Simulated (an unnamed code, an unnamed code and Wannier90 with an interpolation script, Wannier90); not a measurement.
# G0W0 band structure of CdTe (F-43m), part 3 of 3

Wanted: quasiparticle gap and band widths of CdTe (F-43m) over the whole zone.

unnamed code; LDA, Wannier functions and G0W0, plane waves, PAW. Known limits of the many-body steps: not at the basis limit; no spin-orbit coupling; coarse k mesh.

So far. Step 4 (Wannier functions by Wannier90 (Cd:5s Te:5p) on …): Near the gap the model misses directly solved bands by 0.3 meV r.m.s. and by 1 meV at most in the window tested. This tests the starting bands, not the corrections carried with them. Step 5 (G0W0 at every point of the mesh: 6×6×6 mesh, 302 empty …): The gap on the mesh goes from 0.61 eV to 1.39 eV, a correction of +0.78 eV.

The database entry behind the starting cell differs from later determinations by our own check (an axis about 1.1 % short against later determinations), so it need not match the best structure at ambient conditions.

**6. Interpolating the corrections**

A script adds the corrections, carried to the Wannier functions and back, to the LDA levels, along the path and on a 13×13×13 mesh.

| Property | Result |
| --- | --- |
| G0W0 gap over the zone | 1.386 eV |
| valence top at | Γ |
| conduction bottom at | Γ |
| starting gap over the zone | 0.609 eV |
| least direct G0W0 gap | 1.386 eV |
| G0W0 gap on the mesh | 1.386 eV |
| valence width, start | 4.687 eV |
| valence width, G0W0 | 4.712 eV |
| gap by a rigid shift | 1.387 eV |

Levels solved directly plus the interpolated quasiparticle correction. Limits: finite bands, cutoff and mesh; no spin-orbit coupling. Quasiparticle bands along the path, in eV, zero at the valence-band top of each set:

| point | band 16 | band 17 | band 18 | band 19 |
| --- | --- | --- | --- | --- |
| Γ | 0.00 | 0.00 | 0.00 | 1.39 |
| halfway | -2.78 | -1.23 | -1.23 | 3.57 |
| X | -4.56 | -2.09 | -2.09 | 3.10 |
| halfway | -4.53 | -2.40 | -1.99 | 3.24 |
| U | -4.46 | -2.84 | -1.73 | 3.45 |
| jump to K | -4.46 | -2.84 | -1.73 | 3.45 |
| halfway | -3.19 | -1.67 | -0.52 | 3.47 |
| Γ | 0.00 | 0.00 | 0.00 | 1.39 |
| halfway | -2.87 | -0.49 | -0.49 | 2.58 |
| L | -4.71 | -0.88 | -0.88 | 2.40 |
| halfway | -4.50 | -2.28 | -1.43 | 3.88 |
| W | -4.43 | -2.58 | -2.46 | 4.96 |
| halfway | -4.50 | -2.34 | -2.28 | 3.83 |
| X | -4.56 | -2.09 | -2.09 | 3.10 |

The same for LDA:

| point | band 16 | band 17 | band 18 | band 19 |
| --- | --- | --- | --- | --- |
| Γ | 0.00 | 0.00 | 0.00 | 0.61 |
| X | -4.54 | -2.00 | -2.00 | 2.38 |
| U | -4.44 | -2.74 | -1.66 | 2.74 |
| K | -4.44 | -2.74 | -1.66 | 2.74 |
| Γ | 0.00 | 0.00 | 0.00 | 0.61 |
| L | -4.69 | -0.83 | -0.83 | 1.67 |
| W | -4.42 | -2.48 | -2.37 | 4.27 |
| X | -4.54 | -2.00 | -2.00 | 2.38 |

The first set of quasiparticle bands as a text plot (rows in eV):

```
    4.8 |                                                +++
    4.4 |                                              ++   +
    3.9 |                    ++                       +      +
    3.5 |    ++++        ++++  ++                    +        +
    3.1 |   +    ++++++++        +                  +          ++
    2.7 |                         ++       +++     +
    2.3 |  +                        +     +   +++++
    1.9 | +                          +   +
    1.5 |+                            +++
    1.1 |
    0.7 |
    0.3 |
   -0.1 |**                       *********
   -0.5 | ***                   **  **  *  ***
   -0.9 |  * **              ***  **     *    *******
   -1.3 |      *            *    *  *              * **
   -1.7 |   *   **       ***    *         *         *  **
   -2.1 |    **   *******      *  **       *         **       ***
   -2.5 |              **    **  *                     *******
   -2.9 |      *         ****               *
   -3.3 |       *               *            *
   -3.7 |        *             *
   -4.1 |         **        ***               *
   -4.5 |           ********                   ******************
         Γ           X  U|K            Γ         L        W     X
```

Minima of the lowest conduction band, from levels solved directly at the displaced points, plus the interpolated correction; masses are left empty at degenerate points, on flat bands and where the interpolated correction rules the curvature; G0W0 masses are rough. Conduction valleys, by row:

| point | k (reciprocal lattice) | valleys in the zone | G0W0 level above the valence top (eV) | LDA level above the valence top (eV) | G0W0 principal masses (m_e) | LDA principal masses (m_e) |
| --- | --- | --- | --- | --- | --- | --- |
| Γ | 0.000 0.000 0.000 | 1 | 1.386 | 0.609 | 0.084 0.084 0.084 | 0.053 0.053 0.053 |
| L | 0.000 0.000 -0.500 | 4 | 2.4 | 1.673 | 0.158 0.158 2.232 | 0.150 0.150 2.332 |

Second differences of levels solved directly at the displaced points, plus the interpolated correction, at the quasiparticle band edges; no spin-orbit coupling; left empty where the band is flat or the interpolated correction rules the curvature. Effective masses, by row:

| carrier | point | Cartesian direction | band | LDA mass (m_e) | G0W0 mass (m_e) |
| --- | --- | --- | --- | --- | --- |
| hole | Γ | 100 | 18 | 0.479 | 0.467 |
| hole | Γ | 100 | 17 | 0.479 | 0.467 |
| hole | Γ | 010 | 18 | 0.479 | 0.467 |
| hole | Γ | 010 | 17 | 0.479 | 0.467 |
| hole | Γ | 001 | 18 | 0.479 | 0.467 |
| hole | Γ | 001 | 17 | 0.479 | 0.467 |
| hole | Γ | 110 | 18 | 2.493 | 2.613 |
| hole | Γ | 110 | 17 | 0.479 | 0.467 |
| hole | Γ | 111 | 18 | 1.039 | 1.032 |
| hole | Γ | 111 | 17 | 1.039 | 1.032 |

Wannier model on a dense mesh, Gaussian width 0.15 eV. Limits: finite bands, cutoff and mesh; no spin-orbit coupling. Density of states against energy, zero at the valence-band top of each set; read off at these points; values in states/eV/cell:

| energy (eV) | G0W0 | LDA |
| --- | --- | --- |
| -6.00 | 0 | 0 |
| -5.70 | 0 | 0 |
| -5.50 | 0 | 0 |
| -5.20 | 0 | 0 |
| -4.90 | 0.0137 | 0.00762 |
| -4.70 | 0.416 | 0.316 |
| -4.40 | 2.99 | 3.01 |
| -4.10 | 1.12 | 1.18 |
| -3.80 | 0.684 | 0.707 |
| -3.60 | 0.441 | 0.451 |
| -3.30 | 0.365 | 0.384 |
| -3.00 | 0.333 | 0.262 |
| -2.80 | 1.13 | 0.720 |
| -2.50 | 1.50 | 1.53 |
| -2.20 | 1.80 | 1.61 |
| -2.00 | 2.09 | 2.06 |
| -1.70 | 2.16 | 2.08 |
| -1.40 | 1.84 | 1.88 |
| -1.20 | 1.97 | 1.99 |
| -0.90 | 1.58 | 1.71 |
| -0.60 | 0.920 | 1.01 |
| -0.40 | 0.638 | 0.690 |
| -0.10 | 0.232 | 0.246 |
| 0.00 | 0.119 | 0.124 |
| 0.20 | 0.00602 | 0.00614 |
| 0.50 | 0 | 0.00203 |
| 0.70 | 0 | 0.00236 |
| 1.00 | 4.5e-6 | 0.00420 |
| 1.30 | 0.00246 | 0.0315 |
| 1.50 | 0.00195 | 0.0333 |
| 1.80 | 0.0165 | 0.183 |

Corrections by starting level (eV, on the run's own energy scale, so only their differences matter):

| start | correction |
| --- | --- |
| -4.69 | −0.40 |
| -4.41 | −0.39 |
| -3.99 | −0.39 |
| -2.80 | −0.47 |
| -2.29 | −0.46 |
| -1.92 | −0.44 |
| -1.75 | −0.46 |
| -1.42 | −0.45 |
| -1.09 | −0.43 |
| -0.66 | −0.42 |
| -0.38 | −0.40 |
| 0.00 | −0.38 |
| 0.00 | −0.38 |
| 0.61 | +0.40 |
| 1.75 | +0.34 |
| 2.60 | +0.40 |
| 2.79 | +0.36 |
| 3.66 | +0.39 |

**7. LDA+SOC bands, for comparison**

Spin-orbit coupling can split or shift the edges; a non-collinear run measures by how much.

This step: DFT, LDA with spin-orbit coupling, plane waves, PAW.

input.yaml

```yaml
crystal:
  lattice:
    - [0.0, 3.205, 3.205]
    - [3.205, 0.0, 3.205]
    - [3.205, 3.205, 0.0]
  atoms:
    - { symbol: Cd, position: [0.0, 0.0, 0.0] }
    - { symbol: Te, position: [0.75, 0.75, 0.75] }
kpoints:
  mp_grid: { grid: [6, 6, 6] }
  band_path:
    path:
      - [[0.0, 0.0, 0.0], [-0.5, -0.5, 0.0], [-0.375, -0.375, 0.25]]
      - [[-0.375, 0.0, 0.375], [0.0, 0.0, 0.0], [0.0, 0.0, 0.5], [-0.5, -0.25, 0.25], [-0.5, -0.5, 0.0]]
    npoints: 10
hamiltonian:
  xc: lda
scf:
  occupations: { method: fermi_dirac, width: 0.02 }
  n_extra_bands: 8
magnetization:
  noncollinear: true
  spin_orbit: true
output:
  eigenvalues: true
```

The run is started by

```
> dft run input.yaml --threads 12 --pin off --max-ram 22118MiB --backend cpu --events-out ev --progress --plain --runs-dir out
```

Numbers of over 12 decimals in the logs are rounded to 6 here.

Log:

```text
[...]
non-collinear run that drives no moment, with spin-orbit: no starting moment large enough to seed its density (crystal.atoms[].spin), no starting occupations that ask for one, no magnetisation constraint and no magnetic field, so the semilocal B_xc is pinned to zero
Crystal: 2 atoms, lattice volume = 65.844 Å³
Basis set: ecut = 420 eV, 1243 PW (Γ)
Bands: 44, of which v1, the nominal top of the filled ones, is band 36 counted from 1 (35 counted from 0)
Symmetry: 24 space group operations + 24 with time reversal
[...]
k-points: 16 of 216 (time reversal used)
Projection manifold: j_resolved (fully-relativistic pseudo-atomic orbitals)
[...]
SCF iter   1: F=—  HF=-14951.086182 eV  |F-HF|=—  |Δ(HF+E_count)|=         —  Δρ=2.08e-2  dr2=2.04e-1  dr2_m=0.00e0 (ungated)  ethr=3.10e-3  |M|=0.00e0 ∫|m|=0.00e0 μB  |m|>n=0.0e0 m-floor=0.0e0 τ_xc=0.0e0  β_m=0.30  ⟨swp⟩=10.1  Hψ=3832  notcnv=0
[...]
SCF iter   7: F=-14951.010137 eV  HF=-14951.010137 eV  |F-HF|=1.46e-8  |Δ(HF+E_count)|=   5.69e-7  Δρ=8.88e-6  dr2=3.40e-8  dr2_m=0.00e0 (ungated)  ethr=2.78e-10  |M|=0.00e0 ∫|m|=0.00e0 μB  |m|>n=0.0e0 m-floor=0.0e0 τ_xc=0.0e0  ⟨swp⟩=7.9  Hψ=2677  notcnv=0
SCF 1 converged in 7 iterations: F = -14951.010137 eV  dr2 = 3.40e-8
[...]
SCF converged after 7 iterations
Magnetization: |M| = 0.0000 μB,  M = (+0.0000, +0.0000, +0.0000) μB
Absolute magnetization: 0.0000 μB (∫|m|)
  site 0: m = (+0.0000, +0.0000, +0.0000) μB, |m| = 0.0000 μB  (R = 1.14 Å)
  site 1: m = (+0.0000, +0.0000, +0.0000) μB, |m| = 0.0000 μB  (R = 1.14 Å)
Free energy (F): -14951.010137 eV
[...]
Internal energy: -14951.010136 eV  (E = F + TS)
E sigma→0 (E₀):  -14951.010136 eV
Entropy (-TS):   -0.000001 eV (-0.001 meV/atom)
Fermi energy:    8.080773 eV
[...]
--- Band table (eV; the first three rows and the last of 16) ---
  k-point 0: bands = [... 32 lower, 7.9092, 7.9092, 7.9092, 7.9092, 8.2385, 8.2385, 11.8791, 11.8791, ... 4 higher]
  k-point 1: bands = [... 32 lower, 7.1018, 7.1018, 7.6416, 7.6605, 9.3853, 9.3853, 12.2179, 12.2179, ... 4 higher]
  k-point 2: bands = [... 32 lower, 6.6739, 6.6739, 7.2208, 7.2379, 9.4123, 9.4123, 12.6735, 12.6735, ... 4 higher]
  k-point 15: bands = [... 32 lower, 4.9577, 5.3077, 5.4119, 5.4455, 11.0889, 11.2704, 11.2756, 11.4039, ... 4 higher]
```

Wall time 5.3 s (12 threads of Arm Neoverse V2, shared host); peak memory 0.84 GiB.

This step gave:

```yaml
filled_bands: 36
gap: 0.3293 eV
valence_top_at: Γ
conduction_bottom_at: Γ
least_direct_gap: 0.3293 eV
```

The gap stands −0.28 eV against LDA.

**8. What came out**

```
LDA gap                             : 0.61 eV
G0W0 gap over the zone              : 1.39 eV, direct
least direct G0W0 gap, in the model : 1.39 eV
with the spin-orbit change          : 1.11 eV
GW settings                         : 6×6×6 mesh, 302 empty bands, screening to 160 eV
known limits                        : not at the basis limit; no spin-orbit coupling; coarse k mesh
```

The Wannier model follows the LDA bands to under 1 meV r.m.s. near the gap. The G0W0 gap over the zone is 1.39 eV, direct, from Γ to Γ; on the mesh alone it is 1.39 eV, nearly the same. The valence width in the model goes from 4.69 eV to 4.71 eV. LDA+SOC gives a gap of 0.33 eV on the same path, a spin-orbit change of −0.28 eV that would bring the G0W0 gap to 1.11 eV. Bands and cutoff are finite, so the gap is not at the basis limit. The miss can reach some tenths of an eV and take either sign; the mesh is an error of its own. Beside the filled d shell of Cd, one-shot G0W0 from a semilocal start often leaves the gap short. Above the frozen window of the model the interpolated levels need not meet the computed ones, even at points of the mesh. The 6×6×6 mesh is coarse for this cell (its supercell is 27 Å along the shortest edge). The RPA ε∞ on it, from the LDA start, is 19.12; such meshes misread the long-range screening, most where the gap is narrow.

[Paths, hosts, dates, memory and timing lines, banners, echoed tables and standing remarks are left out of the program output.]

[Logs are printed without paths, hosts, clocks, repeated set-up lines and the standing remarks that a program may print on its own settings, such as how far it seeks lower states.]

[Runs of the session that timed out or met a known fault of the program may be left out.]

[Hosts, paths, dates, database ids (printed as entryN), source tags and the programs' standing remarks are cut or masked in the printed files.]
